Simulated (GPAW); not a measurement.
The N K edge of atom 3 in Nb2N (P-3m1), with 6 Nb at 2.18 Å (octahedral, site symmetry -3m), was computed in 3 ways: excited-electron core hole (neutral cell), half core hole and no core hole. Program and functional: GPAW, LDA, Gaussian full width 0.9 eV up to 4 eV, rising linearly to 3.5 eV at 25 eV; cells of 3 and 24 atoms (the run without a hole in the smaller).

Each run is counted from its own lowest empty level or Fermi level and scaled to a mean of 1 over its first 20 eV.

| E (eV) | run 1 | run 2 | run 3 |
| --- | --- | --- | --- |
| -2.0 | 0.00 | 0.00 | 0.00 |
| -1.5 | 0.00 | 0.00 | 0.00 |
| -1.0 | 0.01 | 0.00 | 0.00 |
| -0.5 | 0.14 | 0.06 | 0.08 |
| 0.0 | 0.89 | 0.43 | 0.50 |
| 0.5 | 2.12 | 1.04 | 1.26 |
| 1.0 | 2.85 | 1.36 | 2.00 |
| 1.5 | 2.56 | 1.82 | 2.47 |
| 2.0 | 1.82 | 1.84 | 2.10 |
| 2.5 | 1.55 | 1.75 | 1.68 |
| 3.0 | 1.56 | 1.46 | 1.60 |
| 3.5 | 1.70 | 1.59 | 1.73 |
| 4.0 | 1.77 | 1.99 | 1.88 |
| 4.5 | 1.62 | 1.92 | 1.88 |
| 5.0 | 1.38 | 1.85 | 1.66 |
| 5.5 | 1.03 | 1.77 | 1.39 |
| 6.0 | 0.68 | 1.28 | 0.99 |
| 6.5 | 0.51 | 0.82 | 0.66 |
| 7.0 | 0.58 | 0.70 | 0.60 |
| 7.5 | 0.72 | 0.80 | 0.70 |
| 8.0 | 0.74 | 0.78 | 0.75 |
| 8.5 | 0.69 | 0.68 | 0.70 |
| 9.0 | 0.70 | 0.68 | 0.67 |
| 9.5 | 0.83 | 0.78 | 0.76 |
| 10.0 | 0.97 | 0.91 | 0.90 |
| 10.5 | 1.02 | 1.00 | 1.00 |
| 11.0 | 0.96 | 1.01 | 0.99 |
| 11.5 | 0.85 | 0.94 | 0.90 |
| 12.0 | 0.76 | 0.84 | 0.80 |
| 12.5 | 0.73 | 0.78 | 0.74 |
| 13.0 | 0.74 | 0.78 | 0.75 |
| 13.5 | 0.76 | 0.81 | 0.77 |
| 14.0 | 0.75 | 0.82 | 0.78 |
| 14.5 | 0.70 | 0.79 | 0.74 |
| 15.0 | 0.66 | 0.74 | 0.69 |
| 15.5 | 0.63 | 0.70 | 0.65 |
| 16.0 | 0.62 | 0.67 | 0.63 |
| 16.5 | 0.61 | 0.65 | 0.62 |
| 17.0 | 0.58 | 0.62 | 0.59 |
| 17.5 | 0.53 | 0.57 | 0.55 |
| 18.0 | 0.48 | 0.52 | 0.49 |
| 18.5 | 0.45 | 0.47 | 0.44 |
| 19.0 | 0.45 | 0.43 | 0.42 |
| 19.5 | 0.48 | 0.42 | 0.43 |
| 20.0 | 0.52 | 0.44 | 0.46 |
| 20.5 | 0.56 | 0.47 | 0.50 |
| 21.0 | 0.61 | 0.51 | 0.54 |
| 21.5 | 0.64 | 0.54 | 0.58 |
| 22.0 | 0.67 | 0.58 | 0.61 |
| 22.5 | 0.69 | 0.60 | 0.63 |
| 23.0 | 0.70 | 0.61 | 0.64 |
| 23.5 | 0.70 | 0.61 | 0.64 |
| 24.0 | 0.71 | 0.61 | 0.65 |
| 24.5 | 0.72 | 0.61 | 0.65 |
| 25.0 | 0.73 | 0.62 | 0.66 |
| 25.5 | 0.74 | 0.63 | 0.67 |
| 26.0 | 0.76 | 0.65 | 0.69 |
| 26.5 | 0.78 | 0.67 | 0.71 |
| 27.0 | 0.79 | 0.69 | 0.72 |
| 27.5 | 0.80 | 0.70 | 0.74 |
| 28.0 | 0.79 | 0.71 | 0.75 |
| 28.5 | 0.78 | 0.71 | 0.74 |
| 29.0 | 0.76 | 0.71 | 0.73 |
| 29.5 | 0.73 | 0.70 | 0.71 |
| 30.0 | 0.71 | 0.69 | 0.69 |
| 30.5 | 0.70 | 0.67 | 0.67 |
| 31.0 | 0.69 | 0.65 | 0.65 |
| 31.5 | 0.69 | 0.63 | 0.65 |
| 32.0 | 0.70 | 0.62 | 0.65 |

Question: Which run is which?

Run 1: excited-electron core hole (neutral cell) (area from −2 to 6 eV 10.7, main maxima 1.1 eV (2.88), 3.9 eV (1.78), 7.8 eV (0.75) and 10.5 eV (1.02)). Run 2: no core hole (area from −2 to 6 eV 9.8, main maxima 1.7 eV (1.89), 4.1 eV (2.01), 10.8 eV (1.01) and 13.8 eV (0.82)). Run 3: half core hole (area from −2 to 6 eV 10.4, main maxima 1.5 eV (2.47), 4.3 eV (1.92), 7.9 eV (0.75) and 10.7 eV (1.01)). With each curve scaled to its own mean, the area from −2 to 6 eV with the hole is 10.7 against 9.8, and the centre of weight from −1 to 20 eV moves by -0.6 eV (first and strongest maxima below 20 eV: 1.7 eV (1.89), 4.1 eV (2.01) and 10.8 eV (1.01) without the hole, 1.1 eV (2.88), 3.9 eV (1.78) and 10.5 eV (1.02) with it); the shape changes all the same, by 34 % r.m.s.

Wall times in the study that this comes from, which may hold more runs than are used here (GPAW, LDA, Nb2N, cutoff 500 eV), all on 4 MPI ranks of Intel Xeon Platinum 8488C (Sapphire Rapids), shared host:

| run | atoms | k-mesh | spectrum's k-mesh | empty bands | core hole | wall time |
| --- | --- | --- | --- | --- | --- | --- |
| SCF | 3 | 9×9×5 | – | – | – | 14 s |
| core-level spectrum | 3 | 12×12×7 | 7×7×4 | 38 | – | 43 s |
| core-level spectrum | 24 | 3×3×3 | 3×3×3 | 282 | XCH | 6.8 min |
| core-level spectrum | 24 | 3×3×3 | 3×3×3 | 282 | HCH | 6.8 min |

[Hosts, paths, dates, database ids (printed as entryN), source tags and the programs' standing remarks are cut or masked in the printed files.]

[Lists of maxima count a maximum above −3 eV only where it reaches 4 % of the highest in the window and stands out from its surroundings by 2 % of it (1.5 % where it reaches 55 %); shoulders and weaker maxima are passed over, and of the rest the first, up to two pre-edge ones and the few strongest are named.]
